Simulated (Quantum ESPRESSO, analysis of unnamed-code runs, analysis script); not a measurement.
**Li2O (Fm-3m):V_O, transition levels from a 81-atom cell (Quantum ESPRESSO)**

At which Fermi levels does V_O in Li2O (Fm-3m) change its charge? Model: a cell of 81 host atoms with 1 O taken out.

Main program and level: Quantum ESPRESSO 7.5; Quantum ESPRESSO plane-wave DFT, PBEsol, GBRV 1.5 PBEsol potentials.

## Step 1: Set-up

The cell holds 80 atoms: 54 Li and 26 O. Cell: a = 9.685 Å, b = 9.685 Å, c = 9.685 Å, α = 60.0°, β = 60.0°, γ = 60.0°. It derives from Li2O (space group Fm-3m). Nearest the centre at fractional (0.667, 0.333, 0.667): Li31 at 1.98 Å, Li34 at 1.98 Å, Li58 at 1.98 Å, Li68 at 1.98 Å, Li71 at 1.98 Å, Li44 at 1.98 Å, Li40 at 1.98 Å, Li62 at 1.98 Å.

Structure file:

```xyz
80
Lattice="0.0000 6.8485 6.8485 6.8485 0.0000 6.8485 6.8485 6.8485 0.0000" Properties=species:S:1:pos:R:3 pbc="T T T"
Li    3.4243    3.4243    3.4243
Li    1.1414    1.1414    1.1414
O     0.0000    0.0000    0.0000
Li    5.7071    5.7071    3.4243
Li    3.4243    3.4243    1.1414
O     2.2828    2.2828    0.0000
Li    7.9900    7.9900    3.4243
Li    5.7071    5.7071    1.1414
O     4.5657    4.5657    0.0000
Li    5.7071    3.4243    5.7071
Li    3.4243    1.1414    3.4243
O     2.2828    0.0000    2.2828
Li    7.9900    5.7071    5.7071
Li    5.7071    3.4243    3.4243
O     4.5657    2.2828    2.2828
Li   10.2728    7.9900    5.7071
Li    7.9900    5.7071    3.4243
O     6.8485    4.5657    2.2828
Li    7.9900    3.4243    7.9900
Li    5.7071    1.1414    5.7071
O     4.5657    0.0000    4.5657
Li   10.2728    5.7071    7.9900
Li    7.9900    3.4243    5.7071
O     6.8485    2.2828    4.5657
Li   12.5556    7.9900    7.9900
Li   10.2728    5.7071    5.7071
O     9.1314    4.5657    4.5657
Li    3.4243    5.7071    5.7071
Li    1.1414    3.4243    3.4243
O     0.0000    2.2828    2.2828
Li    5.7071    7.9900    5.7071
Li    3.4243    5.7071    3.4243
O     2.2828    4.5657    2.2828
Li    7.9900   10.2728    5.7071
Li    5.7071    7.9900    3.4243
O     4.5657    6.8485    2.2828
Li    5.7071    5.7071    7.9900
Li    3.4243    3.4243    5.7071
O     2.2828    2.2828    4.5657
Li    7.9900    7.9900    7.9900
Li    5.7071    5.7071    5.7071
O     4.5657    4.5657    4.5657
Li   10.2728   10.2728    7.9900
Li    7.9900    7.9900    5.7071
O     6.8485    6.8485    4.5657
Li    7.9900    5.7071   10.2728
Li    5.7071    3.4243    7.9900
O     4.5657    2.2828    6.8485
Li   10.2728    7.9900   10.2728
Li    7.9900    5.7071    7.9900
O     6.8485    4.5657    6.8485
Li   12.5556   10.2728   10.2728
Li   10.2728    7.9900    7.9900
O     9.1314    6.8485    6.8485
Li    3.4243    7.9900    7.9900
Li    1.1414    5.7071    5.7071
O     0.0000    4.5657    4.5657
Li    5.7071   10.2728    7.9900
Li    3.4243    7.9900    5.7071
O     2.2828    6.8485    4.5657
Li    7.9900   12.5556    7.9900
Li    5.7071   10.2728    5.7071
O     4.5657    9.1314    4.5657
Li    5.7071    7.9900   10.2728
Li    3.4243    5.7071    7.9900
O     2.2828    4.5657    6.8485
Li    7.9900   10.2728   10.2728
Li    5.7071    7.9900    7.9900
O     4.5657    6.8485    6.8485
Li   10.2728   12.5556   10.2728
Li    7.9900   10.2728    7.9900
Li    7.9900    7.9900   12.5556
Li    5.7071    5.7071   10.2728
O     4.5657    4.5657    9.1314
Li   10.2728   10.2728   12.5556
Li    7.9900    7.9900   10.2728
O     6.8485    6.8485    9.1314
Li   12.5556   12.5556   12.5556
Li   10.2728   10.2728   10.2728
O     9.1314    9.1314    9.1314
```

The host's dielectric constants go in as inputs: 2.94 for the electrons alone, 7.43 with the ions, from a response run on this crystal (DFPT, PBEsol, ph.x of Quantum ESPRESSO) at that run's own cell.

The relaxed host is scaled by −0.4 % along all axes; the dielectric constants are those of the unstrained host.

The cell's shortest repeat is 9.7 Å.

## Step 2: Quantum ESPRESSO: the charge states

Each charge needs its own total energy at its own relaxed structure. These runs start from structures relaxed at a lower cutoff in the same cell. A uniform background keeps charged cells neutral.

Method: Quantum ESPRESSO plane-wave DFT, PBEsol, GBRV 1.5 PBEsol potentials. One state in full; the table below says how the others differ.

Contents of pw.in:

```
&CONTROL
  calculation = 'relax'
  prefix = 'pwscf'
  outdir = './tmp'
  pseudo_dir = './pseudo'
  tprnfor = .true.
  disk_io = 'low'
  nstep = 70
  forc_conv_thr = 0.00097
  etot_conv_thr = 0.0001
/
&SYSTEM
  ibrav = 0
  nat = 80
  ntyp = 2
  ecutwfc = 40
  ecutrho = 324
  nbnd = 162
  occupations = 'fixed'
  tot_charge = 2
  nosym = .true.
/
&ELECTRONS
  conv_thr = 8d-08
  electron_maxstep = 100
  mixing_beta = 0.5
/
&IONS
  ion_dynamics = 'bfgs'
/
ATOMIC_SPECIES
Li     6.9400 li_pbesol_v1.4.uspp.F.UPF
O     15.9990 o_pbesol_v1.2.uspp.F.UPF
CELL_PARAMETERS angstrom
   0.0000000000    6.8485318725    6.8485318725
   6.8485318725    0.0000000000    6.8485318725
   6.8485318725    6.8485318725    0.0000000000
ATOMIC_POSITIONS crystal
Li     0.2510571653    0.2488166028    0.2507941589
Li     0.0847495492    0.0797601357    0.0847182150
[... 28 atom lines left out ...]
Li     0.5704203793    0.2364977689    0.5699491203
[... 2 atom lines left out ...]
Li     0.5702153211    0.2376046865    0.9558035066
[... 5 atom lines left out ...]
Li     0.5706723553    0.6221529043    0.5702084236
[... 3 atom lines left out ...]
Li     0.3772209846    0.4295224334    0.7636872291
O      0.3358157766    0.3330182380    0.6667399392
[... 8 atom lines left out ...]
O      0.3357688313    0.6642692009    0.6667832246
[... 2 atom lines left out ...]
O      0.6670630307    0.0025973280   -0.0025122665
Li     0.9575462273    0.2364279971    0.5700918231
[... 3 atom lines left out ...]
Li     0.7638333599    0.0444595967    0.7625383782
[... 5 atom lines left out ...]
Li     0.7640221290    0.4296847769    0.3774707915
O      0.6670518179    0.3332519129    0.3356204928
[... 1 atom line left out ...]
Li     0.7640530752    0.4305174681    0.7637039519
[... 8 atom lines left out ...]
O      0.6671750154    0.6645598818    0.6668364731
K_POINTS crystal
1
0.25 0.25 0.25 1.0
```

Contents of pp_potential.in:

```
&INPUTPP
  prefix = 'pwscf'
  outdir = './tmp'
  filplot = 'potential.dat'
  plot_num = 11
/
&PLOT
  nfile = 1
  filepp(1) = 'potential.dat'
  iflag = 3
  output_format = 6
  fileout = 'potential.cube'
/
```

Command:

```sh
$ OMP_NUM_THREADS=1 mpirun -n 4 pw.x -in pw.in > pw.out
$ OMP_NUM_THREADS=1 mpirun -n 4 pp.x -in pp_potential.in > pp_potential.out
```

Output:

```text
[shortened: banners, details of potentials and solvers, and blank lines are left out]
     one sub-group per band group will be used
     scalapack distributed-memory algorithm (size of sub-group:  2*  2 procs)
     bravais-lattice index     =            0
     lattice parameter (alat)  =      18.3025  a.u.
     unit-cell volume          =    4335.2989 (a.u.)^3
     number of atoms/cell      =           80
     number of atomic types    =            2
     number of electrons       =       316.00
     number of Kohn-Sham states=          162
     kinetic-energy cutoff     =      40.0000  Ry
     charge density cutoff     =     324.0000  Ry
     scf convergence threshold =      8.0E-08
     mixing beta               =       0.5000
     number of iterations used =            8  plain     mixing
     energy convergence thresh.=      1.0E-04
     force convergence thresh. =      9.7E-04
     Exchange-correlation= SLA  PW   PSX  PSC
                           (   1   4  10   8   0   0   0)
     nstep                     =           70
     crystal axes: (cart. coord. in units of alat)
               a(1) = (   0.000000   0.707107   0.707107 )
               a(2) = (   0.707107   0.000000   0.707107 )
               a(3) = (   0.707107   0.707107   0.000000 )
     PseudoPot. # 1 for Li read from file:
     li_pbesol_v1.4.uspp.F.UPF
     Pseudo is Ultrasoft, Zval =  3.0
     PseudoPot. # 2 for O  read from file:
     o_pbesol_v1.2.uspp.F.UPF
     Pseudo is Ultrasoft + core correction, Zval =  6.0
[...]
atomic species   valence    mass     pseudopotential
     Li                3.00     6.94000     Li( 1.00)
     O                 6.00    15.99900     O ( 1.00)
     No symmetry found
     site n.     atom                  positions (alat units)
         1        Li     tau(   1) = (   0.3532782   0.3548625   0.3534641  )
[...]
number of k points=     1
                       cart. coord. in units 2pi/alat
        k(    1) = (   0.1767767   0.1767767   0.1767767), wk =   2.0000000
     Dense  grid:   426751 G-vectors     FFT dimensions: ( 108, 108, 108)
     Smooth grid:   148309 G-vectors     FFT dimensions: (  75,  75,  75)
     starting charge     293.6563, renormalised to     316.0000
     Self-consistent Calculation
     iteration #  1     ecut=    40.00 Ry     beta= 0.50
     total energy              =   -1621.54650401 Ry
     estimated scf accuracy    <       2.50276760 Ry
     iteration #  2     ecut=    40.00 Ry     beta= 0.50
[...]
total energy              =   -1621.47758858 Ry
     estimated scf accuracy    <       0.00000136 Ry
     iteration # 11     ecut=    40.00 Ry     beta= 0.50
[...]
k = 0.1768 0.1768 0.1768 ( 18567 PWs)   bands (ev):
   -39.5608 -39.5423 -39.5368 -39.5319 -39.5206 -39.5146 -39.5107 -39.4948
[...]
highest occupied, lowest unoccupied level (ev):     2.7913    5.4526
!    total energy              =   -1621.47758883 Ry
     estimated scf accuracy    <       0.00000003 Ry
[...]
convergence has been achieved in  11 iterations
     Forces acting on atoms (cartesian axes, Ry/au):
     atom    1 type  1   force =     0.00014619   -0.00042993    0.00007277
[...]
Total force =     0.004905     Total SCF correction =     0.000192
[...]
bfgs converged in   1 scf cycles and   0 bfgs steps
[...]
End of BFGS Geometry Optimization
     Final energy             =   -1621.4775888259 Ry
[...]
ATOMIC_POSITIONS (crystal)
Li               0.2510571653        0.2488166028        0.2507941589
[...]
JOB DONE.
```

It took 67 s on 4 MPI ranks of Arm Neoverse V2, shared host; peak memory 1.2 GiB; 4.5 min of CPU time.

The runs, on 4 MPI ranks of Arm Neoverse V2, shared host:

```tsv
charge	moment held (μB)	k-points	occupations	outcome	force calls	largest force component (eV/Å)	time
+2	no spin	one point at (¼, ¼, ¼)	fixed	converged	1	0.022	67 s
0	no spin	one point at (¼, ¼, ¼)	fixed	converged	2	0.022	90 s
+1	1	one point at (¼, ¼, ¼)	fixed	converged	2	0.023	3.3 min
```

## Step 3: Corrections and levels

A charged cell interacts with its periodic copies and the background. The energy of a point charge, screened by the host's static dielectric constant, removes the leading part. The potential at far atoms (Gaussian weight of 0.7 Å), less the host's and less the model's, gives a shift, which enters times the charge.

The host is the defect-free supercell at the same k-points; band edges come from the unit cell, dense mesh. Chemical potentials: Li (bcc) and O (O2 molecule), in the same program.

Quantum ESPRESSO, by state, in eV:

```tsv
charge	moment (μB)	energy over the host, electrons at the valence top	point-charge term	shift at far sites	its spread	correction
+2	0	438.457	1.298	-0.207	0.074	0.884
0	0	443.087	0.000	-0.143	0.023	0.000
+1	1	440.387	0.325	-0.154	0.041	0.170
```

Potentials at atomic sites for charge +2, some of the atoms:

```tsv
atom	distance from the model charge, at the starting site (Å)	potential less the host's (eV)	point-charge model (eV)
Li40	2.284	-0.424	-0.467
Li31	2.292	-0.433	-0.461
O54	3.205	-0.158	-0.045
O80	3.211	-0.164	-0.044
Li41	3.833	-0.097	0.105
Li37	3.835	-0.095	0.105
Li59	3.837	-0.098	0.105
Li7	3.840	-0.097	0.106
Li61	3.842	-0.099	0.106
O30	4.581	-0.148	0.220
Li17	4.971	0.035	0.181
Li79	4.975	0.038	0.181
Li1	4.977	0.043	0.181
O36	5.589	0.008	0.219
Li32	5.927	0.091	0.227
Li19	5.937	-0.053	0.268
```

Levels between the charges obtained, the lowest state of each, in eV from the valence top:

```tsv
level	corrected	uncorrected
(+2/+1)	1.216	1.930
(+1/0)	2.530	2.700
```

Limit set by the element alone; other compounds of these elements are not counted. Chemical potentials from the elements' reference states: Li 0.00 eV, O -5.64 eV. Formation energies (Li-rich), with the Fermi level at the valence top and at the conduction bottom (gap 4.91 eV):

```tsv
charge	at valence top (eV)	at conduction bottom (eV)	correction included (eV)
+2	-2.75	7.07	0.88
+1	-1.53	3.38	0.17
0	1.00	1.00	0.00
```

Fermi level (eV), lowest formation energy (eV) and a bar from the least value:
```
     0.00      -2.75 
     0.45      -1.86 #######
     0.89      -0.96 ##############
     1.34      -0.19 ####################
     1.78       0.25 ########################
     2.23       0.70 ############################
     2.68       1.00 ##############################
     3.13       1.00 ##############################
     3.57       1.00 ##############################
     4.02       1.00 ##############################
     4.46       1.00 ##############################
     4.91       1.00 ##############################
```

Limit set by the element alone; other compounds of these elements are not counted. Chemical potentials from the elements' reference states: O 0.00 eV, Li -2.82 eV. Formation energy by charge state (O-rich; gap 4.91 eV):

```tsv
charge	at valence top (eV)	at conduction bottom (eV)	correction included (eV)
+2	2.89	12.71	0.88
+1	4.11	9.02	0.17
0	6.64	6.64	0.00
```

Fermi level (eV), lowest formation energy (eV) and a bar from the least value:
```
     0.00       2.89 
     0.45       3.78 #######
     0.89       4.68 ##############
     1.34       5.45 ####################
     1.78       5.89 ########################
     2.23       6.34 ############################
     2.68       6.64 ##############################
     3.13       6.64 ##############################
     3.57       6.64 ##############################
     4.02       6.64 ##############################
     4.46       6.64 ##############################
     4.91       6.64 ##############################
```

## Step 4: What came out

```yaml
gap_of_the_host: 4.91 eV
level_plus_2_plus_1: 1.22 eV above the valence top
level_plus_1_over_0: 2.53 eV above the valence top
formation_energy_at_charge_plus_2_fermi_level_at_the_valence_top_the_exchanged_atoms_from_their_elements: 2.89 eV
formation_energy_at_charge_plus_1_fermi_level_at_the_valence_top_the_exchanged_atoms_from_their_elements: 4.11 eV
formation_energy_at_charge_0_fermi_level_at_the_valence_top_the_exchanged_atoms_from_their_elements: 6.64 eV
```

What this shows: With Quantum ESPRESSO, V_O has (+2/+1) at 1.22 and (+1/0) at 2.53 eV above the valence top, in a gap of 4.91 eV (charges 0 to +2 were run). The largest correction, 0.884 eV at charge +2, is 1.298 eV from the point charge and -0.414 eV from the shift. The cell is strained by -0.35 % along each axis, and the dielectric constants are those of the unstrained crystal. The potential shift scatters over the far sites; times the charge that is up to 0.15 eV, a measure of how far the corrections hold. Under Li-rich conditions the lowest formation energy of the charges run is negative for Fermi levels from 0.00 to 1.53 eV. The elemental reference is the O2 molecule, taken at 0 K, with no correction of the binding and no zero-point energy. Limits: one k-point off the zone centre stands for the whole zone; PBEsol makes the gap too small and tends to spread out bound carriers.

[Logs are printed without paths, hosts, clocks, repeated set-up lines and the standing remarks that a program may print on its own settings, such as how far it seeks lower states.]

[Hosts, paths, dates, database ids (printed as entryN), source tags and the programs' standing remarks are cut or masked in the printed files.]

[Where a table of states has a column of steps, it counts the stored structures, which are thinned; the runs took as many ionic steps or more.]

[For some hosts the program warned that the k-mesh of the response run may be too coarse for force constants and the static dielectric constant; such warnings are not shown here.]
